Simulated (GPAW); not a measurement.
# Derivative discontinuity of the GLLB-SC gap of Mg₂NCl from a free-electron spread of the valence levels

The Kohn-Sham gap of a semiconductor is not the energy needed to take an electron from one place in the crystal and add it at another. The potential itself jumps when an electron is added, and this derivative discontinuity belongs to the gap. For the layered nitride chloride Mg₂NCl, how large is the jump in the GLLB-SC potential, and can it be found without the orbitals?

Starting structures of one or more of the runs came from the Materials Project.

| quantity | symbol | value | unit | origin |
| --- | --- | --- | --- | --- |
| volume of the cell | $V$ | 57.35 | Å³ | from the cell |
| valence electrons in the cell: 2 Mg × 2 + 1 N × 5 + 1 Cl × 7 | $N$ | 16 | – | counted from the periodic table |
| origin of the cell | $\text{cell}$ | relaxed in the database | – | structure |
| k-point mesh of the calculation | $\mathbf{k}$ | 8×8×8 | – | setting of the run |
| Kohn-Sham gap of the GLLB-SC potential on the mesh | $E_g^{KS}$ | 3.243 | eV | computed [1] |
| gap with LDA along the band path (direct) | $E_g^0$ | 2.164 | eV | computed [2] |

[1] Computed: GPAW 26.7.0, DFT, GLLB-SC with its derivative discontinuity, plane waves, PAW.

[2] Computed: GPAW 26.7.0, DFT, LDA, plane waves, PAW.

Constants: $\hbar^2/2m_0$ = 3.81 eV Å²; $e^2/4\pi\varepsilon_0$ = 14.4 eV Å; $E_h$ = 27.211 eV.

## Student's solution (contains a mistake)

The valence-electron density is

$$n=\frac{N}{V}=\frac{16}{57.35\ \text{Å}^3}=0.2790\ \text{Å}^{-3}.$$

The free-electron width of the valence band is

$$W=\frac{\hbar^2}{2m_0}(3\pi^2n)^{2/3}=3.81\times(8.261)^{2/3}=15.6\ \text{eV}.$$

I cut the band into six slices of depth $d$ below the valence top and take the jump at the middle of each slice, with $E_g=E_g^{KS}=3.243$ eV.

valence band cut into six slices of depth: share of the states, (1 − a)^{3/2} − (1 − b)^{3/2} for a slice from aW to bW, and the jump at its middle (from W and E_g):

| slice (a to b) | depth d (eV) | share | √(E_g + d) − √d | product |
| --- | --- | --- | --- | --- |
| 0 to 0.04 | 0.312 | 0.0594 | 1.33 | 0.0788 |
| 0.04 to 0.12 | 1.25 | 0.115 | 1.00 | 0.115 |
| 0.12 to 0.25 | 2.89 | 0.176 | 0.777 | 0.137 |
| 0.25 to 0.45 | 5.46 | 0.242 | 0.613 | 0.148 |
| 0.45 to 0.7 | 8.97 | 0.244 | 0.500 | 0.122 |
| 0.7 to 1 | 13.3 | 0.164 | 0.421 | 0.0692 |

The last column adds up to $\sum=0.670\ \text{eV}^{1/2}$. The constant is

$$K=\frac{8\sqrt2}{3\pi^2}=0.3821,$$

so $\Delta_x=K\sum=0.3821\times0.670=0.256$ eV.

## Tutor's comments: a root of an energy is not an energy

The density, the width and the sum are right. The last line is not: a pure number times $\text{eV}^{1/2}$ cannot give eV. Writing the unit beside $K$ would have shown it.

The value 0.3821 holds in atomic units, where potential and level energies are both counted in hartrees:

$$\frac{v}{E_h}=0.3821\sqrt{\frac{\varepsilon}{E_h}}\quad\Rightarrow\quad v=0.3821\sqrt{E_h}\,\sqrt{\varepsilon}.$$

The factor $\sqrt{E_h}$ is missing from the solution.

## The response potential and its constant

GLLB writes the response part of the exchange potential as a sum over filled states,

$$v_{\text{resp}}(\mathbf r)=\sum_i K\sqrt{\varepsilon_r-\varepsilon_i}\,\frac{|\psi_i(\mathbf r)|^2}{n(\mathbf r)},$$

with the reference level $\varepsilon_r$ at the valence top. This form is the first approximation. Its constant is fixed on the uniform electron gas.

In atomic units the exchange energy per electron of the gas is $-3k_F/4\pi$. Since $k_F\propto n^{1/3}$, the energy per volume goes as $n^{4/3}$, and its derivative gives $v_x=-k_F/\pi$. The potential of the exchange hole is twice the energy per electron, $-3k_F/2\pi$. The response part is the remainder:

$$v_{\text{resp}}=-\frac{k_F}{\pi}+\frac{3k_F}{2\pi}=\frac{k_F}{2\pi}.$$

In the gas all states have the same weight, so the sum is $K$ times the average of the root over the Fermi sphere. With $k=k_F\sin\theta$,

$$\left\langle\sqrt{\varepsilon_F-\varepsilon}\right\rangle=\frac{3}{\sqrt2\,k_F^3}\int_0^{k_F}k^2\sqrt{k_F^2-k^2}\,dk=\frac{3k_F}{\sqrt2}\int_0^{\pi/2}\sin^2\theta\cos^2\theta\,d\theta=\frac{3\pi k_F}{16\sqrt2}.$$

Setting $K$ times this average equal to $k_F/2\pi$ gives $K=8\sqrt2/(3\pi^2)$.

## The jump when an electron is added

An added electron moves $\varepsilon_r$ to the conduction bottom. For a level at depth $d_i$, the root changes from $\sqrt{d_i}$ to $\sqrt{E_g^{KS}+d_i}$. With the orbitals held fixed, the expectation value of the jump in the lowest empty state $\psi_c$ is

$$\Delta_x=K\sum_i w_i\left[\sqrt{E_g^{KS}+d_i}-\sqrt{d_i}\right],\qquad w_i=\int|\psi_c|^2\frac{|\psi_i|^2}{n}\,d^3r.$$

Because $\sum_i|\psi_i|^2=n$ and $\psi_c$ is normalised, the weights add up to one.

Two further approximations remove the orbitals. The outer valence states get equal weights and the core none, and the levels are spread as in a free-electron band. The number of states up to an energy $\varepsilon$ above the band bottom goes as $\varepsilon^{3/2}$, so the density of states at depth $d$ goes as $\sqrt{W-d}$, and a slice from $aW$ to $bW$ holds the share $(1-a)^{3/2}-(1-b)^{3/2}$.

The bracket can also be written

$$\sqrt{E_g^{KS}+d}-\sqrt d=\frac{E_g^{KS}}{\sqrt{E_g^{KS}+d}+\sqrt d}.$$

It is largest at $d=0$, which gives the bound $K\sqrt{E_g^{KS}}$. At fixed depths, the ratio $\Delta_x/E_g^{KS}$ falls as the gap grows.

## The numbers with the hartree under the root

$$K=\frac{8\sqrt2}{3\pi^2}\sqrt{27.211\ \text{eV}}=1.993\ \text{eV}^{1/2}$$

$$\Delta^{\max}=1.993\times\sqrt{3.243}=3.59\ \text{eV}$$

$$\Delta_x=1.993\times0.670=1.34\ \text{eV}$$

$$E_g^{QP}=3.243+1.34=4.583\ \text{eV},\qquad \frac{\Delta_x}{E_g^{KS}}=\frac{1.34}{3.243}=0.413$$

The density also fixes the free-electron plasma energy, a second measure of the valence density that does not enter $\Delta_x$:

$$\hbar\omega_p=\sqrt{8\pi n\,\frac{e^2}{4\pi\varepsilon_0}\,\frac{\hbar^2}{2m_0}}=\sqrt{7.012\times14.4\times3.81}=19.61\ \text{eV}.$$

| step | symbol | value | unit |
| --- | --- | --- | --- |
| valence-electron density | $n$ | 0.2790 | 1/Å³ |
| free-electron plasma energy | $\hbar\omega_p$ | 19.61 | eV |
| constant in eV^(1/2) | $K$ | 1.993 | eV^(1/2) |
| free-electron width of the valence band | $W$ | 15.6 | eV |
| bound | $\Delta^{\max}$ | 3.59 | eV |
| sum of the products | $\sum$ | 0.670 | eV^(1/2) |
| derivative discontinuity | $\Delta_x$ | 1.34 | eV |
| fundamental gap | $E_g^{QP}$ | 4.583 | eV |
| ratio to the Kohn-Sham gap | $\Delta_x/E_g^{KS}$ | 0.413 | – |

## Against the true orbitals, and against G₀W₀

| quantity | by hand | reference | unit | hand value less reference |
| --- | --- | --- | --- | --- |
| discontinuity, against the program's value from the true orbitals | 1.34 | 1.36 (a) | eV | −0.020 (−1.5 %) |
| gap, against the program's sum | 4.583 | 4.605 (a) | eV | −0.022 (−0.5 %) |
| gap, beside G₀W₀ on LDA extrapolated in the cutoff (4×4×4 mesh) | 4.583 | 3.704 (b) | eV | +0.879 (+24 %) |

(a) Full calculation, as in [1].

(b) Full calculation: GPAW 26.7.0, G0W0 on LDA, plane waves, PAW.

The first reference is the same GLLB-SC theory evaluated with the computed orbitals. The estimate is 0.020 eV low. Within each slice the states are denser on the shallow side, and the jump falls with depth along a convex curve, so the value at the middle is slightly too small. Finer slices would raise the sum by roughly one per cent. The miss is of that size, and the two values agree. The second line is no separate test, since both gaps contain the same Kohn-Sham part.

G₀W₀ is a different theory, and its gap is 0.879 eV smaller. Some of this may lie with G₀W₀ on LDA, which often leaves gaps of ionic semiconductors too small by something like a tenth. On the GLLB-SC side, only the exchange part of the discontinuity is kept, and correlation would reduce it. The Kohn-Sham gap may also be too wide: it already exceeds the LDA gap by 1.079 eV. The mesh is not to blame for that, since LDA gives the same gap on this mesh as along the band path. These data do not separate the remaining causes.

The student's value would have given a gap of about 3.5 eV, closer to G₀W₀ than the correct working. That comparison would have hidden the mistake; the units expose it.

## What the agreement says of Mg₂NCl

The discontinuity is 1.34 eV by hand and 1.36 eV from the true orbitals, some two fifths of the Kohn-Sham gap. Here it can be found without the orbitals, once the Kohn-Sham gap is known. The estimate stays far below its bound because the free-electron spread puts most valence states deeper than the gap is wide.

The agreement does not make Mg₂NCl a free-electron solid. In the ionic picture, twelve of the sixteen electrons fill N 2p and Cl 3p states near the valence top, and four fill N 2s and Cl 3s states well below. The free-electron band puts a share of about 0.41 in its two deepest slices, where the ionic count puts a quarter. Moving the surplus, about 0.16, from a depth near 9 eV to one near 3 eV would raise the sum by about 0.04, or between five and ten per cent.

If this picture holds, the true weights pull the other way. Two reasons are likely, though neither is tested here. The lowest empty state may overlap the deep anion s states more than equal weights allow. It may also reach into the magnesium cores, whose 2s and 2p states lie deeper still and get no weight in the estimate. The close hit then rests partly on cancellation. In a compound whose lowest empty state is a compact d or f orbital, the weights would be far from equal and the estimate could fail.

A measured gap would also contain spin-orbit coupling and zero-point motion, and an optical one the binding of excitons; all are absent here.

Wall times in the study that this comes from, which may hold more runs than are used here (GPAW, Mg2NCl, 4 atoms, cutoff 600 eV), all on 4 MPI ranks of Arm Neoverse V1, shared host:

| run | level | k-mesh | bands | screening cutoff | frequencies | wall time |
| --- | --- | --- | --- | --- | --- | --- |
| SCF | LDA | 8×8×8 | – | – | – | 45 s |
| bands | LDA | – | – | – | – | 37 s |
| states at fixed density | LDA | 4×4×4 | 273 | – | – | 54 s |
| G0W0 | LDA | 4×4×4 | 43 | 48 eV | plasmon pole | 59 s |
| G0W0 | LDA | 4×4×4 | 122 | 96 eV | plasmon pole | 3.2 min |
| SCF | GLLB-SC | 8×8×8 | – | – | – | 80 s |
| G0W0 | LDA | 4×4×4 | – | 160 eV | plasmon pole | 10 min |

Each time is that of one step. Some steps read the files of earlier runs, which need not all be listed here.
